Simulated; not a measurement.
# Changed inputs in constrained RPA: NaVS2 (R-3m)

Aim: hold the target of a cRPA run on NaVS2 (R-3m) and move one thing at a time.

Main program and level: unnamed code; constrained RPA on LDA, plane waves, PAW.

**1. The starting structure**

The structure is trigonal, space group R-3m (No. 166). Conventional cell: a = 3.599 Å, b = 3.599 Å, c = 19.383 Å, α = 90.00°, β = 90.00°, γ = 120.00°. Na has 6 S at 2.81 Å nearest. Nearest to V lie 6 S at 2.47 Å. Nearest to S lie 3 V at 2.47 Å and 3 Na at 2.81 Å. Farther neighbours and most contacts between anions are not listed.

The cell and positions are those that the Materials Project relaxed with its own functionals (PBE, PBE+U or r2SCAN), kept fixed. The default PAW set here is soft_2. Its files were made with PBE.

**2. Base: V t2g, bands v1 to c2, 6×6×6 mesh, medium accuracy**

Constrained RPA screens the interaction with every transition except those inside the target bands, which a later many-body model would treat itself.

The input, input.yaml:

```yaml
crystal:
  lattice:
    - [-2.88209304, -2.88209304, -5.42668893]
    - [-2.88209304, -5.42668893, -2.88209304]
    - [-5.42668893, -2.88209304, -2.88209304]
  atoms:
    - { symbol: Na, position: [0.5, 0.5, 0.5] }
    - { symbol: V, position: [0.0, 0.0, 0.0] }
    - { symbol: S, position: [0.26437887, 0.26437887, 0.26437887] }
    - { symbol: S, position: [0.73562113, 0.73562113, 0.73562113] }
kpoints:
  mp_grid: { grid: [12, 12, 12] }
hamiltonian:
  xc: lda
scf:
  occupations: { method: gaussian, width: 0.08 }
  n_extra_bands: 19
  max_iter: 150
output:
  crpa:
    kmesh: [6, 6, 6]
    target_bands: [v1, c2]
    projections: [{ species: V, l: d, shell: 3, orbitals: [dxz, dyz, dxy] }]
  local_orbitals:
    kmesh: [6, 6, 6]
    orbitals: [{ species: V, l: d, shell: 3, orbitals: [dxz, dyz, dxy] }]
    window: { bands: [v1, c2] }
    seedname: lo
```

Launch:

```bash
dft run input.yaml --threads 4 --pin off --max-ram 9216MiB --backend cpu --events-out ev --progress --plain --runs-dir out
```

Numbers of over 12 decimals in the logs are rounded to 6 here.

The log of the run:

```text
scf.n_extra_bands = 19 over 17 filled bands (N_el = 34.0): the run solves 36 bands
Engine: dft, aarch64-unknown-linux-gnu
Pseudopotentials: kind: paw
Pseudopotential: Na, paw, valence charge 9, recommended cutoff 420 eV (normal), Na.paw
Pseudopotential: V, paw, valence charge 13, recommended cutoff 420 eV (normal), V.paw
Pseudopotential: S, paw, valence charge 6, recommended cutoff 420 eV (normal), S.paw
Functional definition: SPW92
  exchange = slater_x
  correlation = pw_c
Crystal: 4 atoms, lattice volume = 72.461 Å³
Basis set: ecut = 420 eV, 1407 PW (Γ)
Bands: 36, of which v1, the nominal top of the filled ones, is band 17 counted from 1 (16 counted from 0)
Symmetry: 12 space group operations
Space group: R-3m (ITA 166), of the structure as read, at distance tolerance 4.2e-5 Å
k-points: 189 of 1728
Non-local potential: Na, projectors of the file, l = 0: 3, l = 1: 2, l = 2: 1
Non-local potential: V, projectors of the file, l = 0: 3, l = 1: 2, l = 2: 3, l = 3: 1
Non-local potential: S, projectors of the file, l = 0: 2, l = 1: 2, l = 2: 2
PAW form: soft (Blöchl's): semilocal exchange-correlation on the pseudo side does not see the compensation charge
PAW frozen core: Na, regenerated for the run's functional, and the local potential with it (the file was generated under x = pbe(κ = 0.804, μ = 0.219515), c = pbe(β = 0.066725))
PAW frozen core: V, regenerated for the run's functional, and the local potential with it (the file was generated under x = pbe(κ = 0.804, μ = 0.219515), c = pbe(β = 0.066725))
PAW frozen core: S, regenerated for the run's functional, and the local potential with it (the file was generated under x = pbe(κ = 0.804, μ = 0.219515), c = pbe(β = 0.066725))
PAW one-centre angular grid: Na, 110 points (default); XC on 64 Gauss nodes
PAW one-centre angular grid: V, 590 points (default); XC on 64 Gauss nodes
PAW one-centre angular grid: S, 110 points (default); XC on 64 Gauss nodes
Initial density: superposition of atomic densities (neutral atoms: chi_scale 0, normalization atom), corrected by the library's trained network
Initial wavefunctions: pseudopotential atomic-orbital guess
Functional: x = slater, c = lda
SCF iter   1: F=—  HF=-6069.985151 eV  |F-HF|=—  |Δ(HF+E_count)|=         —  Δρ=9.20e-3  dr2=4.38e-2  ethr=1.77e-3  ⟨swp⟩=5.0  Hψ=29237  notcnv=0  defer=1210
preconditioner: auto → Kerker (q_TF=auto, 2.405 Å⁻¹)  [metal: Δε(μ)=0.006 eV  Ē_g=13.669 eV  σ=0.080 eV  W_gap=0.04  n_scr=22 (ndim 8)  ℏωp=18.5 eV  f_vac=0.008  D(μ)=2.79/eV (n_scr^D=28)]
SCF iter   2: F=—  HF=-6069.973918 eV  |F-HF|=—  |Δ(HF+E_count)|=   1.12e-2  Δρ=4.02e-3  dr2=1.44e-2  ethr=1.29e-4  ⟨swp⟩=1.8  Hψ=8607  notcnv=0  defer=1533
[...]
SCF 1 converged in 9 iterations: F = -6069.970397 eV  dr2 = 7.30e-9
[...]
NSCF: frozen V_eff on 35 k-points
NSCF: frozen V_eff on 32 k-points
[...]
cRPA screening: q 1/216
cRPA screening: q 2/216
cRPA screening: q 8/216 (q-point 3)
cRPA screening: q 14/216 (q-point 4)
cRPA screening: q 17/216 (q-point 8)
cRPA screening: q 23/216 (q-point 9)
cRPA screening: q 35/216 (q-point 10)
cRPA screening: q 47/216 (q-point 11)
cRPA screening: q 59/216 (q-point 12)
cRPA screening: q 65/216 (q-point 15)
[...]
cRPA screening: q 198/216 (q-point 89)
cRPA screening: q 204/216 (q-point 94)
cRPA screening: q 210/216 (q-point 95)
cRPA screening: q 216/216 (q-point 130)
SCF converged after 9 iterations
Free energy (F): -6069.970397 eV
Harris-Foulkes:  -6069.970397 eV  (|F-HF|=2.08e-9)
Internal energy: -6069.961248 eV  (E = F + TS)
E sigma→0 (E₀):  -6069.965823 eV
Entropy (-TS):   -0.009149 eV (-2.287 meV/atom)
Fermi energy:    7.849794 eV
--- Per-component energies (eV) ---
  E_band       = -435.593771
  E_kinetic    = 668.193864
  E_local      = -2906.256220  (includes V_loc(G=0)·N_el)
  E_nonlocal   = 134.161111
  E_hartree    = 1152.947108
  E_xc         = -359.376083
  E_vxc        = -389.188528  (∫ρ·V_xc dr)
  E_paw        = -2443.011295  (= ΣΔE_a)
  E_vpaw       = -248.398041  (= ΣTr[D̂ρ^β])
  E_aug_tail   = 0.000268  (compensation charges beyond the density's cutoff)
  E_ewald      = -2317.413435
  E_core_change = 0.793435  (= ΣΔE_core)
  E_smearing   = -0.009149  (= −TS)
  E_closure    = 0.000000  (closes the sum)
  Σ components = -6069.970397   (vs F -6069.970397, Δ=0.00e0)
--- Band table (eV; the first three rows and the last of 189) ---
  k-point 0: bands = [... 13 lower, 6.1823, 6.7123, 6.7123, 7.4631, 7.4631, 7.9605, 10.0229, 10.0229, ... 15 higher]
  k-point 1: bands = [... 13 lower, 6.1582, 6.2674, 6.4491, 7.5804, 7.6956, 8.0357, 9.7378, 9.9602, ... 15 higher]
  k-point 2: bands = [... 13 lower, 5.1597, 6.0279, 6.2957, 7.5828, 8.0031, 8.2171, 9.3493, 9.8486, ... 15 higher]
  k-point 188: bands = [... 13 lower, 4.6022, 6.6284, 6.6284, 7.4691, 7.4691, 8.2520, 10.1135, 10.1135, ... 15 higher]
--- cRPA (band scheme, projected local orbitals): target bands 17..19 (1-based), 3 Wannier function(s), 6×6×6 mesh, 38 bands' worth read of 43 solved, ecut_chi 136.0 eV, v(q+G=0) probe_charge, pair densities all_electron ---
  bands read: the sum over 38 bands ends inside a degenerate multiplet in 3 slots, whose members it reads at an even weight; the widest, k=86: bands 38 to 39 (counted from 1) at 1/2 each
  χ-basis size per q: N_G = 250..273
  window electrons = 2.0000, filled by tetrahedron_uncorrected; constrained ε̄⁻¹(q = 0, 0) head = 0.139167; min gauge Gram eig = 0.7169
  Kanamori averages over each shell's own Wannier functions (sites counted from 0, functions from 1):
    Site 1, 3D, 3 of 5 d orbitals (Wannier functions 1, 2, 3; wannier90's mr 2, 3, 5):
      screened: U = 2.2492 eV, U' = 1.5132 eV, J = 0.3536 eV
      screened, to within: U = 5.8e-3 eV, U' = 5.8e-3 eV, J = 7.6e-4 eV
      bare: V = 14.4039 eV, V' = 13.3708 eV, J = 0.4955 eV
  Hermiticity witness max|P − P†| over intra, direct and exchange elements: 5.33e-15 eV (screened), 2.90e-24 eV (bare)
  Reality witness max|Im| over intra, direct and exchange elements: 2.21e-20 eV (screened), 2.09e-19 eV (bare)
```

The job ended after 8.2 min (4 threads of Arm Neoverse V2, shared host; peak memory 0.84 GiB).

Numbers from this step:

* U: 2.249 eV
* U prime (inter-orbital): 1.513 eV
* J: 0.3536 eV
* bare V: 14.40 eV
* bare J: 0.4955 eV
* stated bound on U: 0.005732 eV
* U over bare V: 0.1562
* electrons in the window: 2.000
* head of the constrained inverse dielectric matrix: 0.1392
* least eigenvalue of the projection's overlap: 0.7169
* target functions: 3
* bands in the sums: 38
* r.m.s. miss of the model bands: 0.02100 eV
* width of the target bands: 1.411 eV
* weight of the projected orbitals in the window: 0.8771

On the V t2g shell, screening brings the on-site interaction from 14.4 eV down to U = 2.25 eV.

**3. Changed: 4×4×4 mesh**

Edit input.yaml of step 2 so:

```diff
@@ -20,9 +20,4 @@
   crpa:
-    kmesh: [6, 6, 6]
+    kmesh: [4, 4, 4]
     target_bands: [v1, c2]
     projections: [{ species: V, l: d, shell: 3, orbitals: [dxz, dyz, dxy] }]
-  local_orbitals:
-    kmesh: [6, 6, 6]
-    orbitals: [{ species: V, l: d, shell: 3, orbitals: [dxz, dyz, dxy] }]
-    window: { bands: [v1, c2] }
-    seedname: lo
```

The log of the run:

```text
[...]
Crystal: 4 atoms, lattice volume = 72.461 Å³
Basis set: ecut = 420 eV, 1407 PW (Γ)
Bands: 36, of which v1, the nominal top of the filled ones, is band 17 counted from 1 (16 counted from 0)
[... 1 set-up line as in the run before ...]
[...]
k-points: 189 of 1728
[...]
SCF iter   1: F=—  HF=-6069.985151 eV  |F-HF|=—  |Δ(HF+E_count)|=         —  Δρ=9.20e-3  dr2=4.38e-2  ethr=1.77e-3  ⟨swp⟩=5.0  Hψ=29237  notcnv=0  defer=1210
[...]
SCF iter   9: F=-6069.970397 eV  HF=-6069.970397 eV  |F-HF|=2.08e-9  |Δ(HF+E_count)|=   2.33e-9  Δρ=2.41e-6  dr2=7.30e-9  ethr=2.94e-10  ⟨swp⟩=7.9  Hψ=26059  notcnv=0
SCF 1 converged in 9 iterations: F = -6069.970397 eV  dr2 = 7.30e-9
[...]
NSCF: frozen V_eff on 13 k-points
[...]
cRPA screening: q 1/64
cRPA screening: q 2/64
cRPA screening: q 8/64 (q-point 3)
cRPA screening: q 11/64 (q-point 6)
cRPA screening: q 17/64 (q-point 7)
cRPA screening: q 29/64 (q-point 8)
cRPA screening: q 35/64 (q-point 11)
cRPA screening: q 38/64 (q-point 22)
cRPA screening: q 40/64 (q-point 23)
cRPA screening: q 46/64 (q-point 24)
cRPA screening: q 52/64 (q-point 27)
cRPA screening: q 58/64 (q-point 28)
cRPA screening: q 64/64 (q-point 43)
SCF converged after 9 iterations
Free energy (F): -6069.970397 eV
[...]
Internal energy: -6069.961248 eV  (E = F + TS)
E sigma→0 (E₀):  -6069.965823 eV
Entropy (-TS):   -0.009149 eV (-2.287 meV/atom)
Fermi energy:    7.849794 eV
[...]
--- Band table (eV; the first three rows and the last of 189) ---
  k-point 0: bands = [... 13 lower, 6.1823, 6.7123, 6.7123, 7.4631, 7.4631, 7.9605, 10.0229, 10.0229, ... 15 higher]
  k-point 1: bands = [... 13 lower, 6.1582, 6.2674, 6.4491, 7.5804, 7.6956, 8.0357, 9.7378, 9.9602, ... 15 higher]
  k-point 2: bands = [... 13 lower, 5.1597, 6.0279, 6.2957, 7.5828, 8.0031, 8.2171, 9.3493, 9.8486, ... 15 higher]
  k-point 188: bands = [... 13 lower, 4.6022, 6.6284, 6.6284, 7.4691, 7.4691, 8.2520, 10.1135, 10.1135, ... 15 higher]
[...]
χ-basis size per q: N_G = 250..278
[...]
Site 1, 3D, 3 of 5 d orbitals (Wannier functions 1, 2, 3; wannier90's mr 2, 3, 5):
      screened: U = 2.2590 eV, U' = 1.5231 eV, J = 0.3533 eV
      screened, to within: U = 5.8e-3 eV, U' = 5.8e-3 eV, J = 7.5e-4 eV
      bare: V = 14.4409 eV, V' = 13.4069 eV, J = 0.4944 eV
[...]
```

The job ended after 63 s (4 threads; peak memory 0.68 GiB).

This step gave:

* U: 2.259 eV
* U prime (inter-orbital): 1.523 eV
* J: 0.3533 eV
* bare V: 14.44 eV
* bare J: 0.4944 eV
* stated bound on U: 0.005795 eV
* U over bare V: 0.1564
* electrons in the window: 2.000
* head of the constrained inverse dielectric matrix: 0.1289
* least eigenvalue of the projection's overlap: 0.7094
* target functions: 3
* bands in the sums: 38
* width of the target bands: 1.411 eV
* weight of the projected orbitals in the window: 0.8771

On the V t2g shell, screening brings the on-site interaction from 14.4 eV down to U = 2.26 eV.

**4. Changed: 2×2×2 mesh**

Edit input.yaml of step 3 so:

```diff
@@ -20,3 +20,3 @@
   crpa:
-    kmesh: [4, 4, 4]
+    kmesh: [2, 2, 2]
     target_bands: [v1, c2]
```

The log of the run:

```text
[...]
Crystal: 4 atoms, lattice volume = 72.461 Å³
Basis set: ecut = 420 eV, 1407 PW (Γ)
Bands: 36, of which v1, the nominal top of the filled ones, is band 17 counted from 1 (16 counted from 0)
[... 1 set-up line as in the run before ...]
[...]
k-points: 189 of 1728
[...]
k-point 188: bands = [... 13 lower, 4.6022, 6.6284, 6.6284, 7.4691, 7.4691, 8.2520, 10.1135, 10.1135, ... 15 higher]
[...]
χ-basis size per q: N_G = 250..265
[...]
Site 1, 3D, 3 of 5 d orbitals (Wannier functions 1, 2, 3; wannier90's mr 2, 3, 5):
      screened: U = 2.2342 eV, U' = 1.4501 eV, J = 0.3669 eV
      screened, to within: U = 6.7e-3 eV, U' = 6.7e-3 eV, J = 7.2e-4 eV
      bare: V = 15.0633 eV, V' = 13.9368 eV, J = 0.5012 eV
[...]
[key lines of the parts left out:]
SCF converged after 9 iterations
Free energy (F): -6069.970397 eV
Fermi energy:    7.849794 eV
```

The job ended after 9.2 s (4 threads; peak memory 0.68 GiB).

This step gave:

```
U                                                 : 2.234 eV
U prime (inter-orbital)                           : 1.450 eV
J                                                 : 0.3669 eV
bare V                                            : 15.06 eV
bare J                                            : 0.5012 eV
stated bound on U                                 : 0.006697 eV
U over bare V                                     : 0.1483
electrons in the window                           : 2.000
head of the constrained inverse dielectric matrix : 0.06020
least eigenvalue of the projection's overlap      : 0.7467
target functions                                  : 3
bands in the sums                                 : 38
width of the target bands                         : 1.411 eV
weight of the projected orbitals in the window    : 0.8771
```

On the V t2g shell, screening brings the on-site interaction from 15.1 eV down to U = 2.23 eV.

**5. Changed: a keyword of another program**

Edit input.yaml of step 4 so:

```diff
@@ -20,4 +20,5 @@
   crpa:
-    kmesh: [2, 2, 2]
+    kmesh: [6, 6, 6]
     target_bands: [v1, c2]
     projections: [{ species: V, l: d, shell: 3, orbitals: [dxz, dyz, dxy] }]
+    LDISENTANGLED: 1
```

The log of the run:

```text
Error: YAML parse error: error: line 24 column 5: unknown field `LDISENTANGLED`, expected one of accuracy, bounded_pairs, pair_densities, n_empty_bands, n_guard_bands, ecut_chi, kmesh, target_bands, projections
  --> <input>:24:5
   |
22 |     target_bands: [v1, c2]
23 |     projections: [{ species: V, l: d, shell: 3, orbitals: [dxz, dyz, …
24 |     LDISENTANGLED: 1
   |     ^ unknown field `LDISENTANGLED`, expected one of accuracy, bounded_pairs, pair_densities, n_empty_bands, n_guard_bands, ecut_chi, kmesh, target_bands, projections
```

Wall time 0.02 s (4 threads); peak memory 0.023 GiB.

The program refused the input before any cycle.

The program's message: “Error: YAML parse error: error: line 24 column 5: unknown field `LDISENTANGLED`, expected one of accuracy, bounded_pairs, pair_densities, n_empty_bands, n_guard_bands, ecut_chi, kmesh, target_bands, p …”

The fault put into this input: a keyword of another program.

**6. Changed: volume +3 %**

The cell differs from the one that the last finished run ended in (a 6.787 → 6.854 Å, b 6.787 → 6.854 Å, c 6.787 → 6.854 Å).

Edit input.yaml of step 5 so:

```diff
@@ -2,5 +2,5 @@
   lattice:
-    - [-2.88209304, -2.88209304, -5.42668893]
-    - [-2.88209304, -5.42668893, -2.88209304]
-    - [-5.42668893, -2.88209304, -2.88209304]
+    - [-2.9106304706, -2.9106304706, -5.4804220179]
+    - [-2.9106304706, -5.4804220179, -2.9106304706]
+    - [-5.4804220179, -2.9106304706, -2.9106304706]
   atoms:
@@ -23,2 +23,6 @@
     projections: [{ species: V, l: d, shell: 3, orbitals: [dxz, dyz, dxy] }]
-    LDISENTANGLED: 1
+  local_orbitals:
+    kmesh: [6, 6, 6]
+    orbitals: [{ species: V, l: d, shell: 3, orbitals: [dxz, dyz, dxy] }]
+    window: { bands: [v1, c2] }
+    seedname: lo
```

The log of the run:

```text
[...]
Crystal: 4 atoms, lattice volume = 74.634 Å³
Basis set: ecut = 420 eV, 1443 PW (Γ)
Bands: 36, of which v1, the nominal top of the filled ones, is band 17 counted from 1 (16 counted from 0)
[... 1 set-up line as in the run before ...]
[...]
k-points: 189 of 1728
[...]
k-point 188: bands = [... 13 lower, 4.3072, 6.2669, 6.2669, 7.1304, 7.1304, 7.8612, 9.6555, 9.6555, ... 15 higher]
[...]
χ-basis size per q: N_G = 256..280
[...]
Site 1, 3D, 3 of 5 d orbitals (Wannier functions 1, 2, 3; wannier90's mr 2, 3, 5):
      screened: U = 2.2566 eV, U' = 1.5107 eV, J = 0.3583 eV
      screened, to within: U = 6.0e-3 eV, U' = 6.0e-3 eV, J = 8.0e-4 eV
      bare: V = 14.5513 eV, V' = 13.5057 eV, J = 0.5029 eV
[...]
[key lines of the parts left out:]
SCF converged after 9 iterations
Free energy (F): -6069.826411 eV
Fermi energy:    7.489836 eV
```

Wall time 8.2 min (4 threads); peak memory 0.85 GiB.

Numbers from this step:

* U: 2.257 eV
* U prime (inter-orbital): 1.511 eV
* J: 0.3583 eV
* bare V: 14.55 eV
* bare J: 0.5029 eV
* stated bound on U: 0.005926 eV
* U over bare V: 0.1551
* electrons in the window: 2.000
* head of the constrained inverse dielectric matrix: 0.1397
* least eigenvalue of the projection's overlap: 0.7264
* target functions: 3
* bands in the sums: 38
* r.m.s. miss of the model bands: 0.01930 eV
* width of the target bands: 1.328 eV
* weight of the projected orbitals in the window: 0.8824

On the V t2g shell, screening brings the on-site interaction from 14.6 eV down to U = 2.26 eV.

**7. Side by side**

Times are wall times on 4 threads of Arm Neoverse V2, shared host, good to a factor of about two.

```
          run  bare V (eV)  U (eV)  J (eV)  bound on U (eV)  width (eV)     time
target window        14.40   2.249   0.354           0.0057        1.41  8.2 min
   4×4×4 mesh        14.44   2.259   0.353           0.0058        1.41     63 s
   2×2×2 mesh        15.06   2.234   0.367           0.0067        1.41    9.2 s
  volume +3 %        14.55   2.257   0.358           0.0059        1.33  8.2 min
```

**8. Outcome**

```json
{
 "target window": "U 2.25 eV, J 0.35 eV",
 "4×4×4 mesh": "U 2.26 eV, J 0.35 eV",
 "2×2×2 mesh": "U 2.23 eV, J 0.37 eV",
 "volume +3 %": "U 2.26 eV, J 0.36 eV"
}
```

4×4×4 mesh moves U by +0.01 eV (within the solver's bounds, for the mean over orbitals) at 0.13 times the time. 2×2×2 mesh moves U by −0.02 eV at 0.019 times the time. Volume +3 % moves U by +0.01 eV (within the solver's bounds, for the mean over orbitals). The printed bound covers the solver alone, not the mesh, and no denser mesh than the base was run. The parent state is non-magnetic and the interaction static (zero frequency); U depends on the window and the orbitals, so it belongs to this model alone.

[Paths, hosts, dates, memory and timing lines, banners, echoed tables and standing remarks are left out of the program output.]

[Logs are printed without paths, hosts, clocks, repeated set-up lines and the standing remarks that a program may print on its own settings, such as how far it seeks lower states.]

[Runs of the session that timed out or met a known fault of the program may be left out.]

[Hosts, paths, dates, database ids (printed as entryN), source tags and the programs' standing remarks are cut or masked in the printed files.]
